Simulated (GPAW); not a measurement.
**Dielectric function and optical constants of Sb2Au**

Aim: the dielectric function of Sb2Au, and the optical constants that follow from it.

Method: DFT, revPBE, plane-wave PAW (GPAW data sets), scalar-relativistic, RPA, optical limit, in GPAW 26.7.0.

Most raw output is cut from this account.

## (1) The starting structure

The structure is cubic, space group Fm-3m (No. 225). The conventional cell has a = 6.656 Å, b = 6.656 Å, c = 6.656 Å, α = 90.00°, β = 90.00°, γ = 90.00°. Nearest to Au lie 8 Sb at 2.88 Å. Nearest to Sb lie 4 Au at 2.88 Å. Farther neighbours are not listed.

## (2) Ground state

First the ground state: is it a metal or has it a gap?

This step: DFT, revPBE, plane-wave PAW (GPAW data sets), scalar-relativistic, ground state (GPAW 26.7.0).

gs.py

```python
from ase import Atoms
from ase.dft.bandgap import bandgap
from gpaw import GPAW, PW, FermiDirac

atoms = Atoms(['Au', 'Sb', 'Sb'],
              cell=[[0.000000000000, 3.328000000000, 3.328000000000],
                    [3.328000000000, 0.000000000000, 3.328000000000],
                    [3.328000000000, 3.328000000000, 0.000000000000]],
              scaled_positions=[[0.000000000000, 0.000000000000, 0.000000000000],
                                [0.750000000000, 0.750000000000, 0.750000000000],
                                [0.250000000000, 0.250000000000, 0.250000000000]],
              pbc=[True, True, True])
atoms.calc = GPAW(mode=PW(400), xc='revPBE', kpts={'size': (6, 6, 6), 'gamma': True},
                  occupations=FermiDirac(0.05), maxiter=150, txt='gs.txt')
print('energy (eV)', atoms.get_potential_energy())
print('Fermi level (eV)', atoms.calc.get_fermi_level())
print('valence electrons', atoms.calc.get_number_of_electrons())
print('gap (eV)', bandgap(atoms.calc, output=None)[0])
print('direct gap (eV)', bandgap(atoms.calc, direct=True, output=None)[0])
atoms.calc.write('gs.gpw')
```

Command:

```sh
> OMP_NUM_THREADS=1 python gs.py
```

The job ended after 12 s (1 thread of Intel Xeon Platinum 8488C (Sapphire Rapids), shared host; peak memory 0.16 GiB).

Read-outs, printed or worked out from the files:

- energy: -10.15 eV
- Fermi energy: 8.844 eV
- electrons: 41

There are states at the Fermi level within the smearing, so the occupations stay smeared and the carriers get a Drude term.

## (3) Bands for the response

At the fixed density, many empty bands are solved on the mesh of the response, since the spectrum sums over them.

This step: DFT, revPBE, plane-wave PAW (GPAW data sets), scalar-relativistic, bands at fixed density (GPAW 26.7.0).

nscf.py

```python
from ase.dft.bandgap import bandgap
from gpaw import GPAW, FermiDirac

calc = GPAW('gs.gpw').fixed_density(kpts={'size': (12, 12, 12), 'gamma': True}, nbands=63, convergence={'bands': 57},
                                    occupations=FermiDirac(0.05), txt='nscf.txt')
print('gap (eV)', bandgap(calc, output=None)[0])
print('direct gap (eV)', bandgap(calc, direct=True, output=None)[0])
print('top band over the Fermi level (eV)', min(calc.get_eigenvalues(kpt=k)[56] for k in range(len(calc.get_ibz_k_points()))) - calc.get_fermi_level())
calc.write('full.gpw', mode='all')
```

Command:

```sh
> OMP_NUM_THREADS=1 python nscf.py
```

Elapsed: 3 min, on 1 thread; peak memory 0.28 GiB.

## (4) Dielectric function, RPA

Transitions between filled and empty bands, summed over the zone, give the optical response, so mesh, band count and broadening shape it.

The induced potential is part of this response.

This step: DFT, revPBE, plane-wave PAW (GPAW data sets), scalar-relativistic, RPA, optical limit (GPAW 26.7.0).

df.py

```python
from gpaw.response.df import DielectricFunction

df = DielectricFunction('full.gpw', frequencies={'type': 'nonlinear', 'domega0': 0.03, 'omega2': 8},
                        ecut=30,
                        eta=0.1,
                        nbands=57,
                        rate=0.1,
                        txt='df.txt')
for direction in ['x']:
    df.get_dielectric_function(xc='RPA', direction=direction, filename=f'df_{direction}.csv')
```

Command:

```sh
> OMP_NUM_THREADS=1 python df.py
```

Wall time 48 s (1 thread); peak memory 0.29 GiB.

This step gave:

| Item | Value |
| --- | --- |
| centre of weight of the strongest loss peak in the window | 18.38 eV |

Sum at mesh points, not converged in k. Im ε, E ∥ x against photon energy; read off at these points:

photon energy (eV), Im ε, E ∥ x and a bar:
```
     0.50        155 ##############################
     1.00         45 #########
     1.14         50 ##########
     1.50         34 ######
     2.00         28 #####
     2.50         17 ###
     3.00         11 ##
     3.50         12 ##
     4.00         15 ###
     4.50          8 #
     5.00          6 #
     5.50          5 #
     6.00          4 #
     6.50          3 #
     7.00          3 
     7.50          2 
     8.00          2 
     8.50          2 
     9.00          1 
     9.50          1 
    10.00          1 
    10.50          1 
    11.00          1 
    11.50          1 
    12.00          1 
    12.50          1 
    13.00          1 
    13.50          1 
    14.00          1 
    14.50          1 
    15.00          1 
    15.50          1 
    16.00          1 
    16.50          0 
    17.00          0 
    17.50          0 
    18.00          0 
    18.50          0 
    19.00          0 
    19.50          0 
    20.00          0 
    20.50          0 
    21.00          0 
    21.50          0 
    22.00          0 
    22.50          0 
    23.00          0 
    23.50          0 
    24.00          0 
    24.50          0
```

Values under 1 per cm are given as 1; sum at mesh points, not converged in k. Table of absorption coefficient, E ∥ x by photon energy:

```csv
photon energy (eV),"absorption coefficient, E ∥ x (1/cm)"
0.492,8.8e5
1.010,7.9e5
1.486,9.3e5
1.985,1.0e6
2.508,1.3e6
3.018,1.0e6
3.510,1.1e6
3.980,1.5e6
4.516,1.5e6
4.981,1.3e6
5.515,1.5e6
6.021,1.5e6
6.494,1.6e6
6.985,1.4e6
7.496,1.5e6
8.026,1.5e6
8.516,1.4e6
9.023,1.5e6
9.483,1.4e6
10.026,1.3e6
10.519,1.2e6
11.029,1.2e6
11.479,1.2e6
12.023,1.1e6
12.504,1.2e6
13.000,1.1e6
13.512,1.2e6
14.040,1.0e6
14.493,1.1e6
14.960,1.1e6
15.536,1.0e6
16.031,9.6e5
16.541,9.4e5
16.959,8.5e5
17.496,8.1e5
18.049,7.2e5
18.504,6.4e5
18.969,5.6e5
19.447,5.2e5
20.061,4.3e5
20.438,4.3e5
20.953,4.0e5
21.482,3.3e5
22.024,3.5e5
22.440,3.3e5
23.009,3.3e5
23.446,3.2e5
24.042,2.8e5
24.500,2.7e5
```

Sum at mesh points, not converged in k. Im ε, E ∥ x against photon energy; read off at these points:

```csv
photon energy (eV),without local fields,with local fields
1.0,45.1,44.5
1.1,50.4,49.4
2.0,29.1,27.6
3.0,12.8,10.8
4.0,16.0,14.9
5.0,6.89,6.33
6.0,4.13,4.27
7.0,2.67,2.58
8.0,2.09,1.95
9.0,1.52,1.46
10.0,0.971,0.842
11.0,0.980,0.871
12.0,0.871,0.766
13.0,0.899,0.783
14.0,0.725,0.645
15.0,0.522,0.619
16.0,0.526,0.502
17.0,0.456,0.414
18.0,0.348,0.337
19.0,0.278,0.260
20.0,0.253,0.228
21.0,0.229,0.218
22.0,0.220,0.198
23.0,0.227,0.193
24.0,0.180,0.160
```

Sum at mesh points, not converged in k. The reflectivity at normal incidence, E ∥ x by photon energy; read off at these points:

photon energy (eV), reflectivity at normal incidence, E ∥ x (%) and a bar:
```
      1.0       85.2 ##############################
      2.0       72.1 #########################
      2.6       80.3 ############################
      3.0       64.4 ######################
      4.0       64.0 ######################
      4.2       70.2 #########################
      5.0       58.2 ####################
      6.0       62.8 ######################
      6.5       69.1 ########################
      7.0       62.2 ######################
      8.0       62.7 ######################
      9.0       61.3 #####################
     10.0       61.3 #####################
     11.0       48.6 #################
     12.0       42.5 ##############
     13.0       36.4 ############
     14.0       33.2 ###########
     15.0       34.0 ###########
     15.3       34.5 ###########
     16.0       28.5 #########
     17.0       26.0 ########
     18.0       22.3 #######
     19.0       17.0 #####
     20.0       10.8 ###
     21.0        8.2 ##
     22.0        5.8 #
     23.0        4.3 
     24.0        3.4
```

Sum at mesh points, not converged in k. The loss function −Im 1/ε at q → 0, E ∥ x by energy loss; read off at these points:

energy loss (eV), loss function −Im 1/ε at q → 0, E ∥ x and a bar:
```
      1.0       0.01 
      2.0       0.03 
      3.0       0.06 
      4.0       0.05 
      5.0       0.09 #
      6.0       0.10 #
      7.0       0.13 #
      8.0       0.15 #
      9.0       0.19 ##
     10.0       0.28 ##
     11.0       0.49 ####
     12.0       0.71 ######
     13.0       0.87 ########
     14.0       1.19 ##########
     15.0       1.21 ###########
     16.0       1.79 ################
     17.0       2.34 ####################
     18.0       2.95 ##########################
     18.6       3.43 ##############################
     19.0       3.09 ###########################
     20.0       2.05 ##################
     21.0       1.54 #############
     22.0       1.08 #########
     23.0       0.83 #######
     24.0       0.62 #####
```

From ε follow the optical constants at some laser and lamp lines:

| wavelength (nm) | n | k | R (%) | 1/α |
| --- | --- | --- | --- | --- |
| 1550 | 2.97 | 10.313 | 90.3 | 12 nm |
| 1064 | 3.44 | 7.324 | 81.3 | 12 nm |
| 800 | 2.76 | 6.150 | 78.7 | 10 nm |
| 532 | 2.20 | 4.928 | 74.5 | 8.6 nm |
| 405 | 1.65 | 3.395 | 64.4 | 9.5 nm |
| 365 | 1.85 | 2.947 | 56.0 | 9.9 nm |
| 193 | 0.70 | 2.431 | 68.1 | 6.3 nm |

A polished face would reflect 75 % of daylight and look light grey (CIE x = 0.309, y = 0.329 under D65).

## (5) Summary of results

| Item | Value |
| --- | --- |
| centre of weight of the strongest loss peak in the window, first axis | 18.4 eV |

What this shows: At this level (revPBE, RPA) Sb2Au is a metal. The mesh is too coarse to trust the carriers' weight, the reflectivity or the colour to better than tens of per cent. A polished face would reflect 75 % of daylight and look light grey (CIE x = 0.309, y = 0.329 under D65). The carriers' damping of 0.1 eV is typed, not computed; it shapes the response at the lowest energies. Spin-orbit coupling is left out although heavy atoms are present. In this version of GPAW the matrix elements of the optical limit are incomplete, which can lower ε − 1 by up to a tenth where first-row anions or d states rule, and shift it by more in d metals. GPAW's carrier term has the form −ωp²/(ω + i·rate)², which damps like twice the rate and fails at low energy, so the curves leave the lowest energies out. The sum runs over mesh points 0.14 Å⁻¹ apart with no interpolation, so peaks are partly noise of the mesh, and the Drude plasma energy, a sum over the Fermi surface, isn't converged.

[Machine, clock and banner lines and Python warnings are left out of the logs.]

[Logs are printed without paths, hosts, clocks, repeated set-up lines and the standing remarks that a program may print on its own settings, such as how far it seeks lower states.]

[Hosts, paths, dates, database ids (printed as entryN), source tags and the programs' standing remarks are cut or masked in the printed files.]
